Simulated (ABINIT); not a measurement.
# SiC (Moissanite): a self-consistent loop beyond G0W0, cycle by cycle, part 2 of 4

How far does self-consistency move the gap of SiC (Moissanite)?

ABINIT 10.8.3; PBE and many-body steps on it, plane waves. Known limits of the many-body steps: not at the basis limit; coarse k mesh.

So far. Step 4 (G0W0): The gap on the mesh goes from 2.33 eV to 2.74 eV, a correction of +0.41 eV. Step 5 (Self-consistent COHSEX, cycle 1): Against G0W0 in ABINIT (3×3×4 mesh, 75 bands, screening to 136.1 eV, Godby-Needs plasmon pole), the gap moves by +0.863 eV.

### 6. Screening, 3×3×4 mesh, 75 bands, screening to 136.1 eV

This step: RPA screening on PBE, plane waves, norm-conserving pseudopotentials.

File run.abi:

```
acell 3*1.0 Angstrom
rprim 
  3.075999999976 0.000000000005 0.000000000000
  -1.537999999993 2.663894142018 0.000000000000
  0.000000000000 0.000000000000 5.048000000000
ntypat 2
znucl 14 6
natom 4
typat 1 1 2 2
xred 
  0.333333333333 0.666666666667 0.000000000000
  0.666666666667 0.333333333333 0.500000000000
  0.333333333333 0.666666666667 0.385000000000
  0.666666666667 0.333333333333 0.885000000000
pp_dirpath "pseudos"
pseudos "Si.upf, C.upf"
ecut 37
ngkpt 3 3 4
nshiftk 1
shiftk 0 0 0
kptopt 1
chksymbreak 0
istwfk *1
occopt 1
irdwfk 1
optdriver 3
nband 75
ecuteps 5
inclvkb 2
awtr 1
symchi 1
gwcalctyp 27
nfreqre 1
nfreqim 0
mbpt_sciss 1.725 eV
nqptdm 1
qptdm 
  0 0 0
indata_prefix "in"
outdata_prefix "out"
tmpdata_prefix "tmp"
```

Command:

```bash
> OMP_NUM_THREADS=1 mpirun -n 4 abinit run.abi > log
```

The log of the run:

```text
.Version 10.8.3 of ABINIT. v10.8.2 released Aug 2026.

 Symmetries : space group P6_3 m c (#186); Bravais hP (primitive hexag.)
[... echo of the input left out ...]
== DATASET  1 ==================================================================
-   mpi_nproc: 4, omp_nthreads: 1 (-1 if OMP is not activated)

--- !DatasetInfo
iteration_state: {dtset: 1, }
dimensions: {natom: 4, nkpt: 9, mband: 75, nsppol: 1, nspinor: 1, nspden: 1, mpw: 3018, }
cutoff_energies: {ecut:  37.0, pawecutdg:  -1.0, }
electrons: {nelect:   1.60000000E+01, charge:   0.00000000E+00, occopt:   1.00000000E+00, tsmear:   1.00000000E-02, }

 SCREENING: Calculation of the susceptibility and dielectric matrices

 Based on a program developped by R.W. Godby, V. Olevano, G. Onida, and L. Reining.
 Incorporated in ABINIT by V. Olevano, G.-M. Rignanese, and M. Torrent.
.Using double precision arithmetic ; gwpc =  8

[... cell and pseudopotentials left out ...]
--------------------------------------------------------------------------------

 ==== K-mesh for the wavefunctions ====
 Number of points in the irreducible wedge :     9
[... list of points left out ...]
 Together with 12 symmetry operations and time-reversal symmetry
 yields    36 points in the full Brillouin Zone.

 ==== Q-mesh for the screening function ====
 Number of points in the irreducible wedge :     9
[... list of points left out ...]
 Together with 12 symmetry operations and time-reversal symmetry
 yields    36 points in the full Brillouin Zone.

 setmesh: FFT mesh size selected  =    20x   20x   36
          total number of points  =        14400

 vcoul_init : cutoff-mode = AUXILIARY_FUNCTION
 q-points for optical limit:   1
     1)      0.000010    0.000020    0.000030

 Dielectric matrix will be calculated only for some
 selected q points provided by the user through the input variables
 nqptdm and qptdm

- screening: taking advantage of time-reversal symmetry
- Maximum band index for partially occupied states nbvw = 8
- Remaining bands to be divided among processors   nbcw = 67
- Number of bands treated by each node ~16

 rdqps: reading QP wavefunctions of the previous step
        looking for file in_QPS
 file not found, 1st iteration initialized with KS eigenelements

 screening : performing a first self-consistency
 update of the energies in W by a scissor operator
 applying a scissor operator of [eV] :   1.725

 Number of electrons calculated from density =   16.0000; Expected =   16.0000
 average of density, n =  0.057319
 r_s =    1.6089
 omega_plasma =   23.0944 [eV]

 calculating chi0 at frequencies [eV] :
  1    0.000000E+00    0.000000E+00

--------------------------------------------------------------------------------
  q-point number  1        q = ( 0.000000, 0.000000, 0.000000) [r.l.u.]
--------------------------------------------------------------------------------
[... chi0 elements left out ...]
 For q-point:  0.000010 0.000020 0.000030
  dielectric constant =   7.4334
  dielectric constant without local fields =   8.0225

  Average fulfillment of the sum rule on Im[epsilon] for q-point    1 :     82.94  [%]
[... wings left out ...]
== END DATASET(S) ==============================================================
================================================================================

 -outvars: echo values of variables after computation  --------
           etotal      0.0000000000E+00
            nband          75
             nkpt           9
          spgroup         186
 [... the other variables as echoed above ...]

 Calculation completed.
```

Wall time 4.2 s (4 MPI ranks of Arm Neoverse V1, shared host); peak memory 0.46 GiB; 16 s of CPU time.

Numbers from this step:

| Item | Value |
| --- | --- |
| ε∞ with local fields, on this mesh, along the program's q direction | 7.433 |
| the same without local fields | 8.023 |
| plasma frequency | 23.09 eV |
| plane waves in the screening matrix | 135 |

This screening uses the functional's bands under a rigid shift, the mean opening of the cycle before.

### 7. Screening, 3×3×4 mesh, 75 bands, screening to 136.1 eV

This step: RPA screening on PBE from quasiparticle energies and orbitals, plane waves, norm-conserving pseudopotentials.

Changes to run.abi since step 6:

```diff
@@ -34,6 +34,13 @@
 nfreqim 0
-mbpt_sciss 1.725 eV
-nqptdm 1
+irdqps 1
+nqptdm 8
 qptdm 
-  0 0 0
+  0.3333333333 0.0000000000 0.0000000000
+  0.3333333333 0.3333333333 0.0000000000
+  0.0000000000 0.0000000000 0.2500000000
+  0.3333333333 0.0000000000 0.2500000000
+  0.3333333333 0.3333333333 0.2500000000
+  0.0000000000 0.0000000000 0.5000000000
+  0.3333333333 0.0000000000 0.5000000000
+  0.3333333333 0.3333333333 0.5000000000
 indata_prefix "in"
```

File mrgscr.stdin:

```
2
merged
q0_SCR
out_SCR
1
```

Command:

```bash
> OMP_NUM_THREADS=1 mpirun -n 4 abinit run.abi > log; mrgscr < mrgscr.stdin
```

The log of the run:

```text
.Version 10.8.3 of ABINIT. v10.8.2 released Aug 2026.

 Symmetries : space group P6_3 m c (#186); Bravais hP (primitive hexag.)
[... echo of the input left out ...]
== DATASET  1 ==================================================================
-   mpi_nproc: 4, omp_nthreads: 1 (-1 if OMP is not activated)

--- !DatasetInfo
iteration_state: {dtset: 1, }
dimensions: {natom: 4, nkpt: 9, mband: 75, nsppol: 1, nspinor: 1, nspden: 1, mpw: 3018, }
cutoff_energies: {ecut:  37.0, pawecutdg:  -1.0, }
[...]
q-point number  1        q = ( 0.333333, 0.000000, 0.000000) [r.l.u.]
--------------------------------------------------------------------------------
[... chi0 elements left out ...]
  Average fulfillment of the sum rule on Im[epsilon] for q-point    2 :     92.82  [%]

--------------------------------------------------------------------------------
  q-point number  2        q = ( 0.333333, 0.333333, 0.000000) [r.l.u.]
--------------------------------------------------------------------------------
[... chi0 elements left out ...]
  Average fulfillment of the sum rule on Im[epsilon] for q-point    3 :     89.48  [%]

 [... 6 further q-points ...]
```

Wall time 6.5 s (4 MPI ranks); peak memory 0.48 GiB.

Numbers from this step:

```yaml
plasma_frequency: 23.09 eV
plane_waves_in_the_screening_matrix: 135
```

This screening reads the quasiparticle levels of the cycle before.

### 8. Self-consistent COHSEX, cycle 2

The corrected levels of the last cycle go back in.

This step: self-consistent COHSEX on PBE, plane waves, norm-conserving pseudopotentials.

Changes to run.abi since step 7:

```diff
@@ -25,14 +25,10 @@
 irdwfk 1
-optdriver 3
+optdriver 4
 nband 75
-ecuteps 5
-inclvkb 2
-awtr 1
-symchi 1
 gwcalctyp 27
-nfreqre 1
-nfreqim 0
-irdqps 1
-nqptdm 8
-qptdm 
+ecutsigx 37
+symsigma 0
+nkptgw 9
+kptgw 
+  0.0000000000 0.0000000000 0.0000000000
   0.3333333333 0.0000000000 0.0000000000
@@ -45,2 +41,16 @@
   0.3333333333 0.3333333333 0.5000000000
+bdgw 
+  1 22
+  1 22
+  1 22
+  1 22
+  1 22
+  1 22
+  1 22
+  1 22
+  1 22
+ecuteps 5
+irdscr 1
+irdqps 1
+rhoqpmix 0.3
 indata_prefix "in"
```

Command:

```bash
> OMP_NUM_THREADS=1 mpirun -n 4 abinit run.abi > log
```

The log of the run:

```text
.Version 10.8.3 of ABINIT. v10.8.2 released Aug 2026.

 Symmetries : space group P6_3 m c (#186); Bravais hP (primitive hexag.)
[... echo of the input left out ...]
== DATASET  1 ==================================================================
-   mpi_nproc: 4, omp_nthreads: 1 (-1 if OMP is not activated)

--- !DatasetInfo
iteration_state: {dtset: 1, }
dimensions: {natom: 4, nkpt: 9, mband: 75, nsppol: 1, nspinor: 1, nspden: 1, mpw: 3018, }
cutoff_energies: {ecut:  37.0, pawecutdg:  -1.0, }
[...]
.  kptgw no:  3; Maximum DeltaE = (   0.499   0.000) for band index: 22
[...]
.  kptgw no:  8; Maximum DeltaE = (   0.510  -0.000) for band index: 21
.  kptgw no:  9; Maximum DeltaE = (   0.542   0.000) for band index: 22

== END DATASET(S) ==============================================================
================================================================================

 -outvars: echo values of variables after computation  --------
           etotal      0.0000000000E+00
            nband          75
             nkpt           9
          spgroup         186
 [... the other variables as echoed above ...]

 Calculation completed.
```

Wall time 22 s (4 MPI ranks); peak memory 1 GiB.

Numbers from this step:

```yaml
quasiparticle_gap_on_the_mesh: 3.908 eV
gap_of_the_density_functional_on_the_mesh: 2.329 eV
k_of_the_valence_top: 0, 0, 0
k_of_the_conduction_bottom: 0.3333, 0.3333, 0
least_direct_quasiparticle_gap_on_the_computed_points: 6.417 eV
```

Against the cycle before, the gap moves by +0.305 eV.

### 9. Screening, 3×3×4 mesh, 75 bands, screening to 136.1 eV

This step: RPA screening on PBE, plane waves, norm-conserving pseudopotentials.

File run.abi:

```
acell 3*1.0 Angstrom
rprim 
  3.075999999976 0.000000000005 0.000000000000
  -1.537999999993 2.663894142018 0.000000000000
  0.000000000000 0.000000000000 5.048000000000
ntypat 2
znucl 14 6
natom 4
typat 1 1 2 2
xred 
  0.333333333333 0.666666666667 0.000000000000
  0.666666666667 0.333333333333 0.500000000000
  0.333333333333 0.666666666667 0.385000000000
  0.666666666667 0.333333333333 0.885000000000
pp_dirpath "pseudos"
pseudos "Si.upf, C.upf"
ecut 37
ngkpt 3 3 4
nshiftk 1
shiftk 0 0 0
kptopt 1
chksymbreak 0
istwfk *1
occopt 1
irdwfk 1
optdriver 3
nband 75
ecuteps 5
inclvkb 2
awtr 1
symchi 1
gwcalctyp 27
nfreqre 1
nfreqim 0
mbpt_sciss 2.064 eV
nqptdm 1
qptdm 
  0 0 0
indata_prefix "in"
outdata_prefix "out"
tmpdata_prefix "tmp"
```

The log of the run:

```text
.Version 10.8.3 of ABINIT. v10.8.2 released Aug 2026.

 Symmetries : space group P6_3 m c (#186); Bravais hP (primitive hexag.)
[... echo of the input left out ...]
== DATASET  1 ==================================================================
-   mpi_nproc: 4, omp_nthreads: 1 (-1 if OMP is not activated)

--- !DatasetInfo
iteration_state: {dtset: 1, }
dimensions: {natom: 4, nkpt: 9, mband: 75, nsppol: 1, nspinor: 1, nspden: 1, mpw: 3018, }
cutoff_energies: {ecut:  37.0, pawecutdg:  -1.0, }
[...]
[... chi0 elements left out ...]
 For q-point:  0.000010 0.000020 0.000030
  dielectric constant =   7.2048
  dielectric constant without local fields =   7.7598

  Average fulfillment of the sum rule on Im[epsilon] for q-point    1 :     84.02  [%]
[... wings left out ...]
== END DATASET(S) ==============================================================
================================================================================

 -outvars: echo values of variables after computation  --------
           etotal      0.0000000000E+00
            nband          75
             nkpt           9
          spgroup         186
 [... the other variables as echoed above ...]

 Calculation completed.
```

Elapsed: 4.2 s, on 4 MPI ranks; peak memory 0.46 GiB.

Numbers from this step:

| Item | Value |
| --- | --- |
| ε∞ with local fields, on this mesh, along the program's q direction | 7.205 |
| the same without local fields | 7.760 |
| plasma frequency | 23.09 eV |
| plane waves in the screening matrix | 135 |

This screening uses the functional's bands under a rigid shift, the mean opening of the cycle before.

### 10. Screening, 3×3×4 mesh, 75 bands, screening to 136.1 eV

This step: RPA screening on PBE from quasiparticle energies and orbitals, plane waves, norm-conserving pseudopotentials.

Changes to run.abi since step 9:

```diff
@@ -34,6 +34,13 @@
 nfreqim 0
-mbpt_sciss 2.064 eV
-nqptdm 1
+irdqps 1
+nqptdm 8
 qptdm 
-  0 0 0
+  0.3333333333 0.0000000000 0.0000000000
+  0.3333333333 0.3333333333 0.0000000000
+  0.0000000000 0.0000000000 0.2500000000
+  0.3333333333 0.0000000000 0.2500000000
+  0.3333333333 0.3333333333 0.2500000000
+  0.0000000000 0.0000000000 0.5000000000
+  0.3333333333 0.0000000000 0.5000000000
+  0.3333333333 0.3333333333 0.5000000000
 indata_prefix "in"
```

mrgscr.stdin is that of step 7.

Command:

```bash
> OMP_NUM_THREADS=1 mpirun -n 4 abinit run.abi > log; mrgscr < mrgscr.stdin
```

The log of the run:

```text
.Version 10.8.3 of ABINIT. v10.8.2 released Aug 2026.

 Symmetries : space group P6_3 m c (#186); Bravais hP (primitive hexag.)
[... echo of the input left out ...]
== DATASET  1 ==================================================================
-   mpi_nproc: 4, omp_nthreads: 1 (-1 if OMP is not activated)

--- !DatasetInfo
iteration_state: {dtset: 1, }
dimensions: {natom: 4, nkpt: 9, mband: 75, nsppol: 1, nspinor: 1, nspden: 1, mpw: 3018, }
cutoff_energies: {ecut:  37.0, pawecutdg:  -1.0, }
[...]
q-point number  1        q = ( 0.333333, 0.000000, 0.000000) [r.l.u.]
--------------------------------------------------------------------------------
[... chi0 elements left out ...]
  Average fulfillment of the sum rule on Im[epsilon] for q-point    2 :     93.94  [%]

--------------------------------------------------------------------------------
  q-point number  2        q = ( 0.333333, 0.333333, 0.000000) [r.l.u.]
--------------------------------------------------------------------------------
[... chi0 elements left out ...]
  Average fulfillment of the sum rule on Im[epsilon] for q-point    3 :     90.31  [%]

 [... 6 further q-points ...]
```

It took 6.5 s on 4 MPI ranks; peak memory 0.48 GiB.

Numbers from this step:

```
plasma frequency                    : 23.09 eV
plane waves in the screening matrix : 135
```

This screening reads the quasiparticle levels of the cycle before.

### 11. Self-consistent COHSEX, cycle 3

This step: self-consistent COHSEX on PBE, plane waves, norm-conserving pseudopotentials.

Changes to run.abi since step 10:

```diff
@@ -25,14 +25,10 @@
 irdwfk 1
-optdriver 3
+optdriver 4
 nband 75
-ecuteps 5
-inclvkb 2
-awtr 1
-symchi 1
 gwcalctyp 27
-nfreqre 1
-nfreqim 0
-irdqps 1
-nqptdm 8
-qptdm 
+ecutsigx 37
+symsigma 0
+nkptgw 9
+kptgw 
+  0.0000000000 0.0000000000 0.0000000000
   0.3333333333 0.0000000000 0.0000000000
@@ -45,2 +41,16 @@
   0.3333333333 0.3333333333 0.5000000000
+bdgw 
+  1 22
+  1 22
+  1 22
+  1 22
+  1 22
+  1 22
+  1 22
+  1 22
+  1 22
+ecuteps 5
+irdscr 1
+irdqps 1
+rhoqpmix 0.3
 indata_prefix "in"
```

Command:

```bash
> OMP_NUM_THREADS=1 mpirun -n 4 abinit run.abi > log
```

The log of the run:

```text
.Version 10.8.3 of ABINIT. v10.8.2 released Aug 2026.

 Symmetries : space group P6_3 m c (#186); Bravais hP (primitive hexag.)
[... echo of the input left out ...]
== DATASET  1 ==================================================================
-   mpi_nproc: 4, omp_nthreads: 1 (-1 if OMP is not activated)

--- !DatasetInfo
iteration_state: {dtset: 1, }
dimensions: {natom: 4, nkpt: 9, mband: 75, nsppol: 1, nspinor: 1, nspden: 1, mpw: 3018, }
cutoff_energies: {ecut:  37.0, pawecutdg:  -1.0, }
[...]
.  kptgw no:  3; Maximum DeltaE = (   0.099  -0.000) for band index: 13
[...]
.  kptgw no:  8; Maximum DeltaE = (   0.101  -0.000) for band index: 15
.  kptgw no:  9; Maximum DeltaE = (   0.101  -0.000) for band index: 22

== END DATASET(S) ==============================================================
================================================================================

 -outvars: echo values of variables after computation  --------
           etotal      0.0000000000E+00
            nband          75
             nkpt           9
          spgroup         186
 [... the other variables as echoed above ...]

 Calculation completed.
```

The job ended after 22 s (4 MPI ranks; peak memory 1 GiB; 89 s of CPU time).

This step gave:

| Quantity | Value |
| --- | --- |
| quasiparticle gap on the mesh | 3.943 eV |
| gap of the density functional on the mesh | 2.329 eV |
| k of the valence top | 0, 0, 0 |
| k of the conduction bottom | 0.3333, 0.3333, 0 |
| least direct quasiparticle gap on the computed points | 6.462 eV |

Against the cycle before, the gap moves by +0.035 eV.

### 12. Screening, 3×3×4 mesh, 75 bands, screening to 136.1 eV

This step: RPA screening on PBE, plane waves, norm-conserving pseudopotentials.

File run.abi:

```
acell 3*1.0 Angstrom
rprim 
  3.075999999976 0.000000000005 0.000000000000
  -1.537999999993 2.663894142018 0.000000000000
  0.000000000000 0.000000000000 5.048000000000
ntypat 2
znucl 14 6
natom 4
typat 1 1 2 2
xred 
  0.333333333333 0.666666666667 0.000000000000
  0.666666666667 0.333333333333 0.500000000000
  0.333333333333 0.666666666667 0.385000000000
  0.666666666667 0.333333333333 0.885000000000
pp_dirpath "pseudos"
pseudos "Si.upf, C.upf"
ecut 37
ngkpt 3 3 4
nshiftk 1
shiftk 0 0 0
kptopt 1
chksymbreak 0
istwfk *1
occopt 1
irdwfk 1
optdriver 3
nband 75
ecuteps 5
inclvkb 2
awtr 1
symchi 1
gwcalctyp 27
nfreqre 1
nfreqim 0
mbpt_sciss 2.115 eV
nqptdm 1
qptdm 
  0 0 0
indata_prefix "in"
outdata_prefix "out"
tmpdata_prefix "tmp"
```

The log of the run:

```text
.Version 10.8.3 of ABINIT. v10.8.2 released Aug 2026.

 Symmetries : space group P6_3 m c (#186); Bravais hP (primitive hexag.)
[... echo of the input left out ...]
== DATASET  1 ==================================================================
-   mpi_nproc: 4, omp_nthreads: 1 (-1 if OMP is not activated)

--- !DatasetInfo
iteration_state: {dtset: 1, }
dimensions: {natom: 4, nkpt: 9, mband: 75, nsppol: 1, nspinor: 1, nspden: 1, mpw: 3018, }
cutoff_energies: {ecut:  37.0, pawecutdg:  -1.0, }
[...]
[... chi0 elements left out ...]
 For q-point:  0.000010 0.000020 0.000030
  dielectric constant =   7.1718
  dielectric constant without local fields =   7.7221

  Average fulfillment of the sum rule on Im[epsilon] for q-point    1 :     84.19  [%]
[... wings left out ...]
== END DATASET(S) ==============================================================
================================================================================

 -outvars: echo values of variables after computation  --------
           etotal      0.0000000000E+00
            nband          75
             nkpt           9
          spgroup         186
 [... the other variables as echoed above ...]

 Calculation completed.
```

Wall time 4.2 s (4 MPI ranks); peak memory 0.46 GiB; 16 s of CPU time.

Numbers from this step:

- ε∞ with local fields, on this mesh, along the program's q direction: 7.172
- the same without local fields: 7.722
- plasma frequency: 23.09 eV
- plane waves in the screening matrix: 135

This screening uses the functional's bands under a rigid shift, the mean opening of the cycle before.

### 13. Screening, 3×3×4 mesh, 75 bands, screening to 136.1 eV

This step: RPA screening on PBE from quasiparticle energies and orbitals, plane waves, norm-conserving pseudopotentials.

Changes to run.abi since step 12:

```diff
@@ -34,6 +34,13 @@
 nfreqim 0
-mbpt_sciss 2.115 eV
-nqptdm 1
+irdqps 1
+nqptdm 8
 qptdm 
-  0 0 0
+  0.3333333333 0.0000000000 0.0000000000
+  0.3333333333 0.3333333333 0.0000000000
+  0.0000000000 0.0000000000 0.2500000000
+  0.3333333333 0.0000000000 0.2500000000
+  0.3333333333 0.3333333333 0.2500000000
+  0.0000000000 0.0000000000 0.5000000000
+  0.3333333333 0.0000000000 0.5000000000
+  0.3333333333 0.3333333333 0.5000000000
 indata_prefix "in"
```

mrgscr.stdin is that of step 10.

Command:

```bash
> OMP_NUM_THREADS=1 mpirun -n 4 abinit run.abi > log; mrgscr < mrgscr.stdin
```

The log of the run:

```text
.Version 10.8.3 of ABINIT. v10.8.2 released Aug 2026.

 Symmetries : space group P6_3 m c (#186); Bravais hP (primitive hexag.)
[... echo of the input left out ...]
== DATASET  1 ==================================================================
-   mpi_nproc: 4, omp_nthreads: 1 (-1 if OMP is not activated)

--- !DatasetInfo
iteration_state: {dtset: 1, }
dimensions: {natom: 4, nkpt: 9, mband: 75, nsppol: 1, nspinor: 1, nspden: 1, mpw: 3018, }
cutoff_energies: {ecut:  37.0, pawecutdg:  -1.0, }
[...]
q-point number  1        q = ( 0.333333, 0.000000, 0.000000) [r.l.u.]
--------------------------------------------------------------------------------
[... chi0 elements left out ...]
  Average fulfillment of the sum rule on Im[epsilon] for q-point    2 :     94.15  [%]

--------------------------------------------------------------------------------
  q-point number  2        q = ( 0.333333, 0.333333, 0.000000) [r.l.u.]
--------------------------------------------------------------------------------
[... chi0 elements left out ...]
  Average fulfillment of the sum rule on Im[epsilon] for q-point    3 :     90.47  [%]

 [... 6 further q-points ...]
```

Elapsed: 6.5 s, on 4 MPI ranks; peak memory 0.48 GiB.

Numbers from this step:

* plasma frequency: 23.09 eV
* plane waves in the screening matrix: 135

This screening reads the quasiparticle levels of the cycle before.

[end of part 2 of 4]

[Paths, hosts, dates, memory and timing lines, banners, echoed tables and standing remarks are left out of the program output.]

[Logs are printed without paths, hosts, clocks, repeated set-up lines and the standing remarks that a program may print on its own settings, such as how far it seeks lower states.]

[Runs of the session that timed out or met a known fault of the program may be left out.]

[Hosts, paths, dates, database ids (printed as entryN), source tags and the programs' standing remarks are cut or masked in the printed files.]

[G0W0 gaps are taken among the corrected bands and points alone; a level outside them can change the order at an edge.]

[Where the unnamed code stands beside ABINIT at settings called matched, ABINIT's density can come from a denser mesh and the files from another edition; pairs whose starting gaps differed by over 0.03 eV were left out, so agreement reads better than it is.]
